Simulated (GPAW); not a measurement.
## SrCo2As2: which magnetic order is lowest

Aim: find out whether SrCo2As2 carries moments, and which collinear order costs least.

Main program and level: GPAW 26.7.0; PBE; plane waves with GPAW's PAW setups, scalar-relativistic.

### 1. Set-up

The structure is tetragonal, space group I4/mmm (No. 139). Conventional cell: a = 3.982 Å, b = 3.982 Å, c = 11.449 Å, α = 90.00°, β = 90.00°, γ = 90.00°. Sr has 8 As at 3.29 Å and 8 Co at 3.49 Å nearest. Nearest to Co lie 4 As at 2.30 Å and 4 Co at 2.82 Å and 4 Sr at 3.49 Å. Nearest to As lie 4 Co at 2.30 Å and 4 Sr at 3.29 Å. Farther neighbours are not listed.

The cell comes from a database of computed structures and need not be the stable phase.

### 2. Start 1: ferro ++

Parallel moments need no larger cell; this start tests for a ferromagnetic state only.

Input file order1.py:

```python
import json
import numpy as np
from ase import Atoms
from ase.parallel import paropen, parprint
from gpaw import GPAW

atoms = Atoms(['Sr', 'Co', 'Co', 'As', 'As'],
    cell=[[-1.9907573, 1.9907573, 5.72436318],
         [1.9907573, -1.9907573, 5.72436318],
         [1.9907573, 1.9907573, -5.72436318]],
    scaled_positions=[[0.0, 0.0, 0.0],
         [0.75, 0.25, 0.5],
         [0.25, 0.75, 0.5],
         [0.35135471, 0.35135471, 0.0],
         [0.64864529, 0.64864529, 0.0]],
    pbc=True,
    magmoms=[0.0, 2.0, 2.0, 0.0, 0.0])
atoms.calc = GPAW(mode={'name': 'pw', 'ecut': 550},
    xc='PBE',
    kpts={'size': (12, 12, 12), 'gamma': True},
    occupations={'name': 'fermi-dirac', 'width': 0.1},
    convergence={'density': 1e-05, 'energy': 1e-05},
    maxiter=200,
    txt='order1.txt')
e = atoms.get_potential_energy(force_consistent=True)
res = {'free_energy': e, 'energy_sigma0': atoms.get_potential_energy(), 'fermi_energy': atoms.calc.get_fermi_level()}
res['moments'] = atoms.get_magnetic_moments().tolist()
res['total'] = atoms.get_magnetic_moment()
parprint('site moments (muB):', np.round(res['moments'], 3))
parprint(f"total moment: {res['total']:.3f} muB")
parprint(f'free energy: {e:.6f} eV')
atoms.calc.write('order1.gpw')
with paropen('results.json', 'w') as f:
    json.dump(res, f)
```

Launch:

```console
> OMP_NUM_THREADS=1 mpirun -n 4 gpaw python order1.py > order1.log
```

Numbers of over 12 decimals in the logs are rounded to 6 here.

Output:

```text
UserWarning: The angles between your unit-cell vectors are 143.6, 143.6 and 52.4 degrees.  Results may be wrong!  Please Niggli-reduce your unit-cell so that the angles are closer to 90 degrees:

  from ase.build import niggli_reduce
  niggli_reduce(atoms)

UserWarning: The angles between your unit-cell vectors are 143.6, 143.6 and 52.4 degrees.  Results may be wrong!  Please Niggli-reduce your unit-cell so that the angles are closer to 90 degrees:

  from ase.build import niggli_reduce
  niggli_reduce(atoms)

UserWarning: The angles between your unit-cell vectors are 143.6, 143.6 and 52.4 degrees.  Results may be wrong!  Please Niggli-reduce your unit-cell so that the angles are closer to 90 degrees:

  from ase.build import niggli_reduce
  niggli_reduce(atoms)

UserWarning: The angles between your unit-cell vectors are 143.6, 143.6 and 52.4 degrees.  Results may be wrong!  Please Niggli-reduce your unit-cell so that the angles are closer to 90 degrees:

  from ase.build import niggli_reduce
  niggli_reduce(atoms)

site moments (muB): [0.006 0.523 0.523 0.002 0.002]
total moment: 1.073 muB
free energy: -30.494279 eV

--- order1.txt ---
Input parameters:
  mode=PW(ecut=550),
  convergence={'density': 1e-05, 'energy': 1e-05},
  kpts=MonkhorstPack(size=(12, 12, 12), gamma=True),
  maxiter=200,
  occupations=Occupations(name='fermi-dirac', width=0.1),
  xc=XC(name='PBE')

Diagonalizing LCAO Hamiltonian
Converting LCAO to pw mode

       As

       AsCo

            Co

       Sr

Atoms  # Å, Bohr magnetons
|   | symbol |         x |         y |        z |    initial magnetic moments |
|---|--------|-----------|-----------|----------|-----------------------------|
| 0 |     Sr |  0.000000 |  0.000000 | 0.000000 | ( 0.0000,  0.0000,  0.0000) |
| 1 |     Co |  0.000000 |  1.990757 | 2.862182 | ( 0.0000,  0.0000,  2.0000) |
| 2 |     Co |  1.990757 |  0.000000 | 2.862182 | ( 0.0000,  0.0000,  2.0000) |
| 3 |     As |  0.000000 | -0.000000 | 4.022564 | ( 0.0000,  0.0000,  0.0000) |
| 4 |     As | -0.000000 |  0.000000 | 7.426162 | ( 0.0000,  0.0000,  0.0000) |

Unit cell  # Å
| periodic |         x |         y |         z |  lengths |     angles |
|----------|-----------|-----------|-----------|----------|------------|
|      yes | -1.990757 |  1.990757 |  5.724363 | 6.379229 | 143.632119 |
|      yes |  1.990757 | -1.990757 |  5.724363 | 6.379229 | 143.632119 |
|      yes |  1.990757 |  1.990757 | -5.724363 | 6.379229 |  52.377759 |

Number of symmetries: 16

BZ-sampling:
  Number of BZ points: 1728
  Number of IBZ points: 163

  Monkhorst-Pack size: [12, 12, 12]
  Monkhorst-Pack shift: [0.041667, 0.041667, 0.041667]

K-points  # in reciprocal-cell coordinates
|     |                                coordinates |     weight |
|-----|--------------------------------------------|------------|
|   0 | ( -0.00000000,  -0.00000000,  -0.00000000) | 0.00057870 |
|   1 | (  0.08333333,  -0.08333333,  -0.00000000) | 0.00231481 |
|   2 | (  0.08333333,  -0.08333333,   0.08333333) | 0.00231481 |
|   3 | (  0.08333333,  -0.00000000,  -0.00000000) | 0.00462963 |
|   4 | (  0.08333333,   0.08333333,  -0.08333333) | 0.00115741 |
|   5 | (  0.16666667,  -0.16666667,  -0.00000000) | 0.00231481 |
|   6 | (  0.16666667,  -0.16666667,   0.08333333) | 0.00462963 |
|   7 | (  0.16666667,  -0.16666667,   0.16666667) | 0.00231481 |
|   8 | (  0.16666667,  -0.08333333,  -0.00000000) | 0.00925926 |
|   9 | (  0.16666667,  -0.08333333,   0.08333333) | 0.00462963 |
| ... |                                            |            |
| 162 | (  0.50000000,   0.50000000,   0.50000000) | 0.00057870 |

Plane wave coefficients: 2676
Cutoff: 550.0 eV

Spin-components: 2 (collinear spins)
Bands:           30
Projectors:      27
Spin-degeneracy: 1
Datatype:        complex128

Parallelization:
  kpt:    4
  domain: 1
  band:   1

Density:
  Valence electrons: 38.0
  Components: 2
  Grid points: [35 35 35]
  Charge: 0.0  # |e|

Potential:
  Grid points: [35 35 35]

species:
  Sr:
    name:    Strontium
    Z:       38.0
    valence: 10
    core:    28
    charge:  0.0  # [|e|]
    compensation charges:
      type: gauss
      rc: 0.40  # [Å]
      lmax: 2
    cutoffs:
      filter: 2.39  # [Å]
      core: 1.85  # [Å]
    projectors
    | kind |    occ | energy [eV] | rcut [Å] |
    |------|--------|-------------|----------|
    |   4s |  2.000 |     -40.883 |    1.291 |
    |   5s |  2.000 |      -3.525 |    1.291 |
    |   4p |  6.000 |     -22.826 |    1.291 |
    |    p |        |       4.386 |    1.291 |
    |    d |        |       0.000 |    1.254 |

    Using partial waves for Sr as LCAO basis

  Co:
    name:    Cobalt
    Z:       27.0
    valence: 9
    core:    18
    charge:  0.0  # [|e|]
    compensation charges:
      type: gauss
      rc: 0.32  # [Å]
      lmax: 2
    cutoffs:
      filter: 1.87  # [Å]
      core: 2.55  # [Å]
    projectors
    | kind |    occ | energy [eV] | rcut [Å] |
    |------|--------|-------------|----------|
    |   4s |  2.000 |      -5.469 |    1.005 |
    |   4p |  0.000 |      -1.277 |    1.058 |
    |   3d |  7.000 |      -8.205 |    1.005 |
    |    s |        |      21.742 |    1.005 |
    |    p |        |      25.934 |    1.058 |
    |    d |        |      19.007 |    1.005 |

    Using partial waves for Co as LCAO basis

  As:
    name:    Arsenic
    Z:       33.0
    valence: 5
    core:    28
    charge:  0.0  # [|e|]
    compensation charges:
      type: gauss
      rc: 0.33  # [Å]
      lmax: 2
    cutoffs:
      filter: 1.87  # [Å]
      core: 2.96  # [Å]
    projectors
    | kind |    occ | energy [eV] | rcut [Å] |
    |------|--------|-------------|----------|
    |   4s |  2.000 |     -14.487 |    1.058 |
    |   4p |  3.000 |      -5.196 |    1.058 |
    |    s |        |      12.725 |    1.058 |
    |    p |        |      22.016 |    1.058 |
    |    d |        |       0.000 |    1.058 |

    Using partial waves for As as LCAO basis

Reference energy: -285308.137020  # eV

eigensolver:
  PPCG
  Converge bands: occupied
  niter=2

density mixing:
  MSR1-Mixer
  Pratt-step length: 0.05
  Maximum mixing coefficient: 0.75
  Old densities: 10
  SVD Regularization: 0.005
  Good broyden scale: 1.0
  Trust region scale: 1.0
  Backstep threshold: 4.0
  History deletion threshold: 6.0
  Fourier metric: weight=20.0, sigma=0.015

occupation numbers:
  Fermi-Dirac:
    width: 0.1000  # eV

poisson solver:
  ecut: 4400.0  # eV

xc functional:
  name: PBE with 2 nearest neighbor stencil

convergence criteria:
- Maximum integral of absolute [dens]ity change: 1e-05 electrons / valence electron
- Maximum [total energy] change in last 3 cyles: 1e-05 eV / valence electron
- Maximum integral of absolute [eigenst]ate change: 4e-08 eV^2 / valence electron
maximum number of iterations: 200

SCF iterations
|iter     |      energy | eigst |  dens |  magmom |
|---------|-------------|-------|-------|---------|
|iter:   1|  -31.568586 | +0.39 |       |  +4.0112|
|iter:   2|  -30.540582 | -1.32 | -0.79 |  +3.8916|
|iter:   3|  -30.103069 | -1.63 | -0.93 |  +3.5066|
|iter:   4|  -30.260633 | -2.30 | -1.15 |  +2.7513|
|iter:   5|  -30.387824 | -2.44 | -1.36 |  +1.9402|
|iter:   6|  -30.436060 | -2.60 | -1.76 |  +1.1932|
|iter:   7|  -30.440196 | -3.42 | -1.93 |  +1.1306|
|iter:   8|  -30.440269 | -3.59 | -2.23 |  +1.0453|
|iter:   9|  -30.440375c| -4.98 | -2.76 |  +1.0679|
|iter:  10|  -30.440306c| -5.73 | -3.20 |  +1.0761|
|iter:  11|  -30.440208c| -6.23 | -3.71 |  +1.0740|
|iter:  12|  -30.440145c| -6.77 | -4.12 |  +1.0730|
|iter:  13|  -30.440145c| -7.91c| -4.74 |  +1.0727|
|iter:  14|  -30.440143c| -8.30c| -5.17c|  +1.0726|

Converged in 14 steps
Energy contributions relative to reference atoms: (reference = -285308.137020)

Energy contributions:
  Kinetic:          58.356859
  Coulomb:         -47.947323
  Zero:             -0.276443
  External:          0.000000
  Xc:              -40.519100
  Entropy:          -0.108272
  Spinorbit:         0.000000
  ----------------------------
  Free energy:     -30.494279
  Extrapolated:    -30.440143

dipole moment: (-20.966872, -20.966872, 15.350687)  # |e|*Ang

Total magnetic moment: (0.000000, 0.000000, 1.072615)

Local magnetic moments
|        x |        y |        z |
|----------|----------|----------|
| 0.000000 | 0.000000 | 0.005595 |  # Sr   0
| 0.000000 | 0.000000 | 0.522556 |  # Co   1
| 0.000000 | 0.000000 | 0.522556 |  # Co   2
| 0.000000 | 0.000000 | 0.001789 |  # As   3
| 0.000000 | 0.000000 | 0.001789 |  # As   4

Fermi level: 8.420
Eigenvalues  # (at kpt = [-0.000, -0.000, -0.000])
| band index |      eig [eV] | occ [0-1] |      eig [eV] | occ [0-1] |
|------------|---------------|-----------|---------------|-----------|
|          0 |       -27.071 |     1.000 |       -27.066 |     1.000 |
|        ... |               |           |               |           |
|         11 |         5.151 |     1.000 |         5.217 |     1.000 |
|         12 |         5.203 |     1.000 |         5.994 |     1.000 |
|         13 |         6.903 |     1.000 |         7.391 |     1.000 |
|         14 |         7.109 |     1.000 |         7.535 |     1.000 |
|         15 |         7.295 |     1.000 |         7.606 |     1.000 |
|         16 |         7.541 |     1.000 |         7.864 |     0.996 |
|         17 |         7.541 |     1.000 |         7.864 |     0.996 |
|         18 |         7.579 |     1.000 |         8.614 |     0.125 |
|         19 |         9.187 |     0.000 |         9.231 |     0.000 |
|         20 |        10.384 |     0.000 |        10.593 |     0.000 |
|         21 |        10.384 |     0.000 |        10.593 |     0.000 |
|         22 |        11.035 |     0.000 |        11.072 |     0.000 |
|         23 |        11.762 |     0.000 |        11.921 |     0.000 |
|         24 |        12.296 |     0.000 |        12.486 |     0.000 |
|         25 |        12.756 |     0.000 |        12.774 |     0.000 |
|        ... |               |           |               |           |
|         29 |        14.025 |     0.000 |        14.047 |     0.000 |

No gap
No difference between direct/indirect transitions
```

Run time: 4.2 min. Hardware: 4 MPI ranks of Arm Neoverse V2, shared host; peak memory 1.5 GiB; 17 min of CPU time.

The program warns that the cell vectors are strongly skewed. A reduced cell would be the safer input.

Spin moment in the augmentation sphere by atom:

| atom | spin moment in the augmentation sphere (μB) |
| --- | --- |
| Sr1 | 0.006 |
| Co2 | 0.523 |
| Co3 | 0.523 |
| As4 | 0.002 |
| As5 | 0.002 |

Read from the output:

```yaml
magnetization: 1.073 μB
final_state: ferromagnetic
```

After 14 cycles the largest moment stands at 0.523 μB.

[end of part 1 of 2]

[Logs and program files are shortened in this print: banners, set-up blocks, solver, clock and traceback lines can be left out without a mark of their own.]

[Logs are printed without paths, hosts, clocks, repeated set-up lines and the standing remarks that a program may print on its own settings, such as how far it seeks lower states.]

[Hosts, paths, dates, database ids (printed as entryN), source tags and the programs' standing remarks are cut or masked in the printed files.]

[Where a cell is said to come from a database of computed structures, the database is the Materials Project.]
